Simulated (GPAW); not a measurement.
Entries from a set of simulations; values are calculated unless marked as measured.

### Dielectric function and optical constants of AlN

Symmetry: P6_3mc, No. 186, hexagonal system. The conventional cell has a = 3.113 Å, b = 3.113 Å, c = 4.981 Å, α = 90.00°, β = 90.00°, γ = 120.00°. Al has 4 N at 1.89 Å nearest. N has 4 Al at 1.89 Å nearest. Farther neighbours and most contacts between anions are not listed.

```xyz
4
Lattice="3.1130 0.0000 0.0000 -1.5565 2.6959 0.0000 0.0000 0.0000 4.9810" Properties=species:S:1:pos:R:3 pbc="T T T"
Al    1.5565    0.8986    2.4905
Al    0.0000    1.7973    0.0000
N     1.5565    0.8986    4.3833
N     0.0000    1.7973    1.8928
```

```
method                                                                                           : DFT, PBE, plane-wave PAW (GPAW data sets), scalar-relativistic, RPA, optical limit (and 1 further level or step)
program                                                                                          : GPAW 26.7.0
settings of one run                                                                              : response mesh 12×12×7, line width 0.12 eV, local field cutoff 70 eV, cutoff 550 eV, RPA kernel
cost                                                                                             : 2 runs, 2.5 min in all on 1 thread of Arm Neoverse V1, shared host (the runs of this entry)
notes                                                                                            : The database entry behind the starting cell differs from later determinations by our own check (inner coordinate u about 0.002 short). Excitons and phonon-assisted transitions are missing; PBE gaps are as a rule too small, which pulls the onset down and ε∞ up. Distinct maxima of Im ε, read by a parabola through the highest points, lie at 7.18 eV (6.8), 7.97 eV (8.4), 8.59 eV (6.5) and 12.99 eV (4.4) for E ∥ x.
electronic dielectric constant ε∞, mean over x, y and z (by symmetry where fewer were run) (RPA) : 4.31
main peak of Im epsilon, first axis                                                              : 7.97 eV
```

At this level (PBE, RPA) AlN has a mean ε∞ = 4.31 and n = 2.07 at 1550 nm (E ∥ x), and Im ε peaks at 8.0 eV (E ∥ x). On the mesh the gap is 4.17 eV and the least direct gap 4.17 eV.

**SiC (Moissanite 3C): optical spectrum from first principles**

It takes space group F-43m (No. 216, cubic). The conventional cell has a = 4.358 Å, b = 4.358 Å, c = 4.358 Å, α = 90.00°, β = 90.00°, γ = 90.00°. Nearest to Si lie 4 C at 1.89 Å. Nearest to C lie 4 Si at 1.89 Å. Farther neighbours are not listed.

```xyz
2
Lattice="0.0000 2.1790 2.1790 2.1790 0.0000 2.1790 2.1790 2.1790 0.0000" Properties=species:S:1:pos:R:3 pbc="T T T"
Si    0.0000    0.0000    0.0000
C     3.2685    3.2685    3.2685
```

```
method                                                                                           : DFT, PBE, plane-wave PAW (GPAW data sets), scalar-relativistic, RPA, optical limit (and 2 further levels or steps)
program                                                                                          : GPAW 26.7.0
settings of one run                                                                              : response mesh 18×18×18, line width 0.2 eV, local field cutoff 60 eV, cutoff 500 eV, RPA kernel
cost                                                                                             : 3 runs, 55 s in all on 1 thread of Arm Neoverse V1, shared host (the runs of this entry)
notes                                                                                            : Excitons and phonon-assisted transitions are missing; PBE gaps are as a rule too small, which pulls the onset down and ε∞ up. Distinct maxima of Im ε, read by a parabola through the highest points, lie at 6.82 eV (18) and 8.22 eV (11).
electronic dielectric constant ε∞, mean over x, y and z (by symmetry where fewer were run) (RPA) : 6.72
main peak of Im epsilon, first axis                                                              : 6.82 eV
centre of weight of the strongest loss peak in the window, first axis                            : 22.5 eV
```

At this level (PBE, RPA) SiC has ε∞ = 6.72 and n = 2.61 at 1550 nm, and Im ε peaks at 6.8 eV. On the mesh the gap is 1.35 eV and the least direct gap 4.54 eV, so on this mesh the band edges lie at different points.

[Machine, clock and banner lines and Python warnings are left out of the logs.]

[Logs are printed without paths, hosts, clocks, repeated set-up lines and the standing remarks that a program may print on its own settings, such as how far it seeks lower states.]

[Hosts, paths, dates, database ids (printed as entryN), source tags and the programs' standing remarks are cut or masked in the printed files.]
